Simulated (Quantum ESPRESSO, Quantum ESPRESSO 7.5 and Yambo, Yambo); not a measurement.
**A GW chain in Yambo: WS2 (2H monolayer)**

How does a plane-wave GW calculation on WS2 (2H monolayer) run from the first input to the gap?

Calculated with Quantum ESPRESSO 7.5 and Yambo 5.3.0; PBE and many-body steps on it, plane waves.

**The experiments to reproduce.**

- Gap 2.238 ± 0.003 eV: free-particle direct gap at K; magneto-absorption of Rydberg excitons; 4 K; monolayer (exfoliated monolayer encapsulated in hBN) (“Revealing exciton masses and dielectric properties of monolayer semiconductors with high magnetic fields”, 2019, pmc:6744484).

- Gap 2.27 eV: quasiparticle gap, capped by bilayer graphene, n=1 energy plus inferred exciton binding energy; reflectance contrast spectroscopy with empirical scaling; 70 K; monolayer (exfoliated monolayer covered with bilayer graphene) on fused silica (“Coulomb engineering of the bandgap and excitons in two-dimensional materials”, 2017, pmc:5418602).

- Gap 2.14 eV: transport (quasiparticle) gap of monolayer from electron and hole threshold voltage difference; ionic liquid gated FET transport; 240 K; monolayer (exfoliated monolayer on SiO2/Si covered by DEME-TFSI ionic liquid) (“Mono- and Bilayer WS2 Light-Emitting Transistors”, 2014, arxiv:1403.7551).

- Gap 2 eV: optical gap from PL, approximate; photoluminescence; monolayer (sulfurized MBE-grown WO3 monolayer on sapphire) on Al2O3 (“Surface enhanced Raman scattering of monolayer MX2 with metallic nano particles”, 2016, pmc:4960528).

- Gap 1.97 eV: optical gap, A exciton photoluminescence peak; photoluminescence; monolayer (pristine CVD monolayer on SiO2/Si) (“Monolayer Vanadium‐Doped Tungsten Disulfide: A Room‐Temperature Dilute Magnetic Semiconductor”, 2020, pmc:7740087).

This is a selection; 30 further reports are not listed.

## Step 1: The starting structure

The cell holds 3 atoms: 1 W and 2 S. Cell: a = 3.187 Å, b = 3.187 Å, c = 16.000 Å, α = 90.0°, β = 90.0°, γ = 120.0°. Vacuum lies along c.

The structure was relaxed with PBE. The runs that relaxed it are not among those shown. Spin-orbit coupling is left out unless a step names it.

## Step 2: Ground state

This step: Quantum ESPRESSO 7.5; DFT, PBE, plane waves, norm-conserving pseudopotentials.

The ground-state density comes first.

Contents of pw.in:

```
&control
  calculation = 'scf'
  prefix = 'x'
  outdir = 'o'
  pseudo_dir = 'pseudo'
/
&system
  ibrav = 0
  nat = 3
  ntyp = 2
  ecutwfc = 62.0
  nbnd = 18
  force_symmorphic = .true.
/
&electrons
  conv_thr = 1e-10
  electron_maxstep = 80
  mixing_beta = 0.5
/
ATOMIC_SPECIES
  W 183.84 W.upf
  S 32.06 S.upf
CELL_PARAMETERS angstrom
  3.1869307851 0.0000000002 0.0000000000
  -1.5934653927 2.7599630198 0.0000000000
  0.0000000000 0.0000000000 16.0000000000
ATOMIC_POSITIONS crystal
  W 0.3333333333 0.6666666667 0.5000000000
  S 0.6666666667 0.3333333333 0.5982130861
  S 0.6666666667 0.3333333333 0.4017869139
K_POINTS automatic
  12 12 1 0 0 0
```

Started as:

```sh
OMP_NUM_THREADS=1 mpirun -n 16 pw.x -nk 8 -in pw.in > pw.out
```

What it wrote:

```text
Program PWSCF v.7.5 starts

     This program is part of the open-source Quantum ESPRESSO suite
     for quantum simulation of materials; please cite
         "P. Giannozzi et al., J. Phys.:Condens. Matter 21 395502 (2009);
         "P. Giannozzi et al., J. Phys.:Condens. Matter 29 465901 (2017);
         "P. Giannozzi et al., J. Chem. Phys. 152 154105 (2020);
     in publications or presentations arising from this work. More details at
     Message from routine setup:
     using ibrav=0 with symmetry is DISCOURAGED, use correct ibrav instead

     bravais-lattice index     =            0
     lattice parameter (alat)  =       6.0224  a.u.
     unit-cell volume          =     949.7132 (a.u.)^3
     number of atoms/cell      =            3
     number of atomic types    =            2
     number of electrons       =        26.00
     number of Kohn-Sham states=           18
     kinetic-energy cutoff     =      62.0000  Ry
     charge density cutoff     =     248.0000  Ry
     scf convergence threshold =      1.0E-10
     mixing beta               =       0.5000
     number of iterations used =            8  plain     mixing
     Exchange-correlation= PBE
                           (   1   4   3   4   0   0   0)

     celldm(1)=   6.022426  celldm(2)=   0.000000  celldm(3)=   0.000000
     celldm(4)=   0.000000  celldm(5)=   0.000000  celldm(6)=   0.000000

     crystal axes: (cart. coord. in units of alat)
               a(1) = (   1.000000   0.000000   0.000000 )
               a(2) = (  -0.500000   0.866025   0.000000 )
               a(3) = (   0.000000   0.000000   5.020504 )

     reciprocal axes: (cart. coord. in units 2 pi/alat)
               b(1) = (  1.000000  0.577350 -0.000000 )
               b(2) = ( -0.000000  1.154701  0.000000 )
               b(3) = (  0.000000 -0.000000  0.199183 )
     Pseudo is Norm-conserving + core correction, Zval = 14.0
     Generated using ONCVPSP code by D. R. Hamann
     Using radial grid of 1396 points,  8 beta functions with:
     Pseudo is Norm-conserving + core correction, Zval =  6.0
     Generated using ONCVPSP code by D. R. Hamann
     Using radial grid of 1146 points,  6 beta functions with:
     W                14.00   183.84000     W ( 1.00)
     S                 6.00    32.06000     S ( 1.00)

     12 Sym. Ops. (no inversion) found

   Cartesian axes

     site n.     atom                  positions (alat units)
         1        W      tau(   1) = (  -0.0000000   0.5773503   2.5102522  )
         2        S      tau(   2) = (   0.5000000   0.2886751   3.0033314  )
         3        S      tau(   3) = (   0.5000000   0.2886751   2.0171730  )

     number of k points=    19
                       cart. coord. in units 2pi/alat
        k(    1) = (   0.0000000   0.0000000   0.0000000), wk =   0.0138889
        k(    2) = (  -0.0000000   0.0962250   0.0000000), wk =   0.0833333
        k(    3) = (  -0.0000000   0.1924501   0.0000000), wk =   0.0833333
        k(    4) = (  -0.0000000   0.2886751   0.0000000), wk =   0.0833333
        k(    5) = (  -0.0000000   0.3849002   0.0000000), wk =   0.0833333
        k(    6) = (  -0.0000000   0.4811252   0.0000000), wk =   0.0833333
        k(    7) = (   0.0000000  -0.5773503   0.0000000), wk =   0.0416667
        k(    8) = (   0.0833333   0.1443376   0.0000000), wk =   0.0833333
        k(    9) = (   0.0833333   0.2405626   0.0000000), wk =   0.1666667
        k(   10) = (   0.0833333   0.3367877   0.0000000), wk =   0.1666667
     [... 7 further rows ...]
        k(   18) = (   0.2500000   0.5292377   0.0000000), wk =   0.1666667
        k(   19) = (   0.3333333   0.5773503   0.0000000), wk =   0.0277778

     Dense  grid:    62407 G-vectors     FFT dimensions: (  32,  32, 160)

     Initial potential from superposition of free atoms

     starting charge      25.9994, renormalised to      26.0000
     Starting wfcs are   18 randomized atomic wfcs

     per-process dynamical memory:    27.5 Mb

     Self-consistent Calculation

     iteration #  1     ecut=    62.00 Ry     beta= 0.50

     Threshold (ethr) on eigenvalues was too large:
     Diagonalizing with lowered threshold

     total energy              =    -196.01586677 Ry
     estimated scf accuracy    <       0.09584930 Ry

     iteration #  2     ecut=    62.00 Ry     beta= 0.50

     total energy              =    -196.02488737 Ry
     estimated scf accuracy    <       0.02860100 Ry

     iteration #  3     ecut=    62.00 Ry     beta= 0.50

     total energy              =    -196.03041884 Ry
     estimated scf accuracy    <       0.03228572 Ry

     iteration #  4     ecut=    62.00 Ry     beta= 0.50

     total energy              =    -196.03453387 Ry
     estimated scf accuracy    <       0.00073110 Ry

     iteration #  5     ecut=    62.00 Ry     beta= 0.50

     total energy              =    -196.03468740 Ry
     estimated scf accuracy    <       0.00036758 Ry

     iteration #  6     ecut=    62.00 Ry     beta= 0.50

     total energy              =    -196.03472217 Ry
     estimated scf accuracy    <       0.00001511 Ry

     iteration #  7     ecut=    62.00 Ry     beta= 0.50

     total energy              =    -196.03472791 Ry
     estimated scf accuracy    <       0.00000190 Ry

     iteration #  8     ecut=    62.00 Ry     beta= 0.50

     total energy              =    -196.03472776 Ry
     estimated scf accuracy    <       0.00000069 Ry

     iteration #  9     ecut=    62.00 Ry     beta= 0.50

     total energy              =    -196.03472795 Ry
     estimated scf accuracy    <       0.00000007 Ry

     iteration # 10     ecut=    62.00 Ry     beta= 0.50

     total energy              =    -196.03472796 Ry
     estimated scf accuracy    <          8.1E-09 Ry

     iteration # 11     ecut=    62.00 Ry     beta= 0.50

     total energy              =    -196.03472796 Ry
     estimated scf accuracy    <          6.9E-10 Ry

     iteration # 12     ecut=    62.00 Ry     beta= 0.50

     total energy              =    -196.03472796 Ry
     estimated scf accuracy    <          1.4E-10 Ry

     iteration # 13     ecut=    62.00 Ry     beta= 0.50

     End of self-consistent calculation

          k = 0.0000 0.0000 0.0000 (  7833 PWs)   bands (ev):

   -73.4103 -37.6400 -37.4886 -37.4886 -14.0833 -12.4619  -5.6711  -2.1900
    -2.1900  -1.4560  -0.9677  -0.9677   0.6068   3.5180   3.5180   3.6644
     3.6644   5.5754

          k =-0.0000 0.0962 0.0000 (  7843 PWs)   bands (ev):

   -73.4092 -37.6360 -37.5110 -37.4939 -13.9700 -12.4200  -5.5349  -2.4869
    -2.0792  -1.8552  -1.1459  -0.7682   0.5483   3.3897   3.4196   3.5640
     3.7293   5.8697

          k =-0.0000 0.1925 0.0000 (  7875 PWs)   bands (ev):

   -73.4063 -37.6251 -37.5716 -37.5080 -13.6473 -12.3011  -5.1676  -3.1748
    -2.4987  -1.7739  -1.5618  -0.7578   0.2854   3.0003   3.3467   3.4352
     4.2152   6.3520

          k =-0.0000 0.2887 0.0000 (  7885 PWs)   bands (ev):

     [... further k-points ...]

     highest occupied, lowest unoccupied level (ev):     0.6478    2.4591

!    total energy              =    -196.03472796 Ry
     estimated scf accuracy    <          4.9E-11 Ry

     The total energy is the sum of the following terms:
     one-electron contribution =    -783.52461188 Ry
     hartree contribution      =     392.45836971 Ry
     xc contribution           =     -45.87677397 Ry
     ewald contribution        =     240.90828818 Ry

     convergence has been achieved in  13 iterations

     XML data file, charge density, pseudopotentials, collected wavefunctions

=------------------------------------------------------------------------------=
   JOB DONE.
=------------------------------------------------------------------------------=
```

Elapsed: 4.9 s, on 16 MPI ranks of Arm Neoverse V2, shared host; peak memory 1 GiB; 75 s of CPU time.

This step gave:

* total energy: -2667.1884 eV
* gap: 1.811 eV
* k of the valence top: 0.3333, 0.3333, 0
* k of the conduction bottom: 0.3333, 0.3333, 0
* least direct gap: 1.811 eV

The gap is direct, at (0.333, 0.333, 0.000).

## Step 3: Bands along the symmetry lines

The cheap functional maps the bands first; the places of the edges decide which points the dearer methods must see.

Contents of pw.in:

```
&control
  calculation = 'bands'
  prefix = 'x'
  outdir = 'o'
  pseudo_dir = 'pseudo'
/
&system
  ibrav = 0
  nat = 3
  ntyp = 2
  ecutwfc = 62.0
  nbnd = 19
  force_symmorphic = .true.
/
&electrons
  conv_thr = 1e-9
  electron_maxstep = 80
  diago_full_acc = .true.
  diago_thr_init = 5e-6
/
ATOMIC_SPECIES
  W 183.84 W.upf
  S 32.06 S.upf
CELL_PARAMETERS angstrom
  3.1869307851 0.0000000002 0.0000000000
  -1.5934653927 2.7599630198 0.0000000000
  0.0000000000 0.0000000000 16.0000000000
ATOMIC_POSITIONS crystal
  W 0.3333333333 0.6666666667 0.5000000000
  S 0.6666666667 0.3333333333 0.5982130861
  S 0.6666666667 0.3333333333 0.4017869139
K_POINTS crystal
  25
  0.00000000 0.00000000 0.00000000 1
  0.06250000 0.00000000 0.00000000 1
  0.12500000 0.00000000 0.00000000 1
  0.18750000 0.00000000 0.00000000 1
  0.25000000 0.00000000 0.00000000 1
  0.31250000 0.00000000 0.00000000 1
  0.37500000 0.00000000 0.00000000 1
  0.43750000 0.00000000 0.00000000 1
  0.50000000 0.00000000 0.00000000 1
  0.47916667 0.04166667 0.00000000 1
  0.45833333 0.08333333 0.00000000 1
  0.43750000 0.12500000 0.00000000 1
  0.41666666 0.16666666 0.00000000 1
  0.39583333 0.20833333 0.00000000 1
  0.37500000 0.25000000 0.00000000 1
  0.35416666 0.29166666 0.00000000 1
  0.33333333 0.33333333 0.00000000 1
  0.29166666 0.29166666 0.00000000 1
  0.25000000 0.25000000 0.00000000 1
  0.20833333 0.20833333 0.00000000 1
  0.16666666 0.16666666 0.00000000 1
  0.12500000 0.12500000 0.00000000 1
  0.08333333 0.08333333 0.00000000 1
  0.04166667 0.04166667 0.00000000 1
  0.00000000 0.00000000 0.00000000 1
```

Started as:

```sh
OMP_NUM_THREADS=1 mpirun -n 16 pw.x -nk 16 -in pw.in > pw.out
```

What it wrote:

```text
[banner, memory and clock lines left out]
Program PWSCF v.7.5 starts

     Atomic positions and unit cell read from directory:
     o/x.save/

     Message from routine setup:
     using ibrav=0 with symmetry is DISCOURAGED, use correct ibrav instead

     G-vector sticks info

     bravais-lattice index     =            0
     lattice parameter (alat)  =       6.0224  a.u.
     unit-cell volume          =     949.7132 (a.u.)^3
     number of atoms/cell      =            3
     number of atomic types    =            2
     number of electrons       =        26.00
     number of Kohn-Sham states=           19
     kinetic-energy cutoff     =      62.0000  Ry
     charge density cutoff     =     248.0000  Ry
     Exchange-correlation= PBE
                           (   1   4   3   4   0   0   0)

     celldm(1)=   6.022426  celldm(2)=   0.000000  celldm(3)=   0.000000
     celldm(4)=   0.000000  celldm(5)=   0.000000  celldm(6)=   0.000000

     crystal axes: (cart. coord. in units of alat)
               a(1) = (   1.000000   0.000000   0.000000 )
               a(2) = (  -0.500000   0.866025   0.000000 )
               a(3) = (   0.000000   0.000000   5.020504 )

     reciprocal axes: (cart. coord. in units 2 pi/alat)
               b(1) = (  1.000000  0.577350 -0.000000 )
               b(2) = ( -0.000000  1.154701  0.000000 )
               b(3) = (  0.000000 -0.000000  0.199183 )
     Pseudo is Norm-conserving + core correction, Zval = 14.0
     Generated using ONCVPSP code by D. R. Hamann
     Using radial grid of 1396 points,  8 beta functions with:
     Pseudo is Norm-conserving + core correction, Zval =  6.0
     Generated using ONCVPSP code by D. R. Hamann
     Using radial grid of 1146 points,  6 beta functions with:
     W                14.00   183.84000     W ( 1.00)
     S                 6.00    32.06000     S ( 1.00)

     12 Sym. Ops. (no inversion) found

   Cartesian axes

     site n.     atom                  positions (alat units)
         1        W      tau(   1) = (  -0.0000000   0.5773503   2.5102522  )
         2        S      tau(   2) = (   0.5000000   0.2886751   3.0033314  )
         3        S      tau(   3) = (   0.5000000   0.2886751   2.0171730  )

     number of k points=    25
                       cart. coord. in units 2pi/alat
        k(    1) = (   0.0000000   0.0000000   0.0000000), wk =   0.0800000
        k(    2) = (   0.0625000   0.0360844   0.0000000), wk =   0.0800000
        k(    3) = (   0.1250000   0.0721688   0.0000000), wk =   0.0800000
[...]
[... 13 further rows ...]
        k(   24) = (   0.0416667   0.0721688   0.0000000), wk =   0.0800000
        k(   25) = (   0.0000000   0.0000000   0.0000000), wk =   0.0800000

     Dense  grid:    62407 G-vectors     FFT dimensions: (  32,  32, 160)

     The potential is recalculated from file :
     o/x.save/charge-density

     Starting wfcs are   18 randomized atomic wfcs +    1 random wfcs

     Band Structure Calculation

     End of band structure calculation

          k = 0.0000 0.0000 0.0000 (  7833 PWs)   bands (ev):

   -73.4103 -37.6400 -37.4886 -37.4886 -14.0833 -12.4618  -5.6711  -2.1899
    -2.1899  -1.4559  -0.9676  -0.9676   0.6068   3.5180   3.5180   3.6644
     3.6644   5.5754   6.2014

          k = 0.0625 0.0361 0.0000 (  7839 PWs)   bands (ev):

   -73.4096 -37.6377 -37.5013 -37.4915 -14.0192 -12.4381  -5.5937  -2.3622
[...]
3.6407   5.7608   6.4073

          k = 0.1250 0.0722 0.0000 (  7867 PWs)   bands (ev):

[...]
3.9550   6.1011   6.4901

[...]
k = 0.0417 0.0722 0.0000 (  7841 PWs)   bands (ev):

[...]
3.6836   5.8107   6.2906

          k = 0.0000 0.0000 0.0000 (  7833 PWs)   bands (ev):

   -73.4103 -37.6400 -37.4886 -37.4886 -14.0833 -12.4618  -5.6711  -2.1899
    -2.1899  -1.4559  -0.9676  -0.9676   0.6068   3.5180   3.5180   3.6644
     3.6644   5.5754   6.2014

     XML data file, pseudopotentials, collected wavefunctions
```

Wall time 2.5 s (16 MPI ranks); peak memory 1.2 GiB.

Numbers from this step:

```
gap                        : 1.811 eV
k of the valence top       : 0.3333, 0.3333, 0
k of the conduction bottom : 0.3333, 0.3333, 0
least direct gap           : 1.811 eV
```

The gap is 1.811 eV, as in the run before at this level.

The electronic bands at the labelled points (eV, zero at the top of the highest filled band):

```tsv
point	band 10	band 11	band 12	band 13	band 14	band 15	band 16	band 17
Γ	-2.10	-1.62	-1.62	-0.04	2.87	2.87	3.02	3.02
halfway	-2.67	-2.01	-1.65	-0.85	2.31	2.53	3.14	4.07
M	-3.39	-2.12	-1.28	-0.92	2.84	3.28	4.03	4.69
halfway	-3.42	-2.79	-2.14	-0.43	2.52	3.54	3.81	4.75
K	-3.88	-3.23	-2.37	0.00	1.81	3.33	4.01	5.49
halfway	-3.42	-2.27	-1.37	-0.85	2.02	2.78	2.97	4.52
Γ	-2.10	-1.62	-1.62	-0.04	2.87	2.87	3.02	3.02
```

(Part 1 of 3 ends here.)

[Paths, hosts, dates, memory and timing lines, banners, echoed tables and standing remarks are left out of the program output.]

[Logs are printed without paths, hosts, clocks, repeated set-up lines and the standing remarks that a program may print on its own settings, such as how far it seeks lower states.]

[Runs of the session that timed out or met a known fault of the program may be left out.]

[Hosts, paths, dates, database ids (printed as entryN), source tags and the programs' standing remarks are cut or masked in the printed files.]
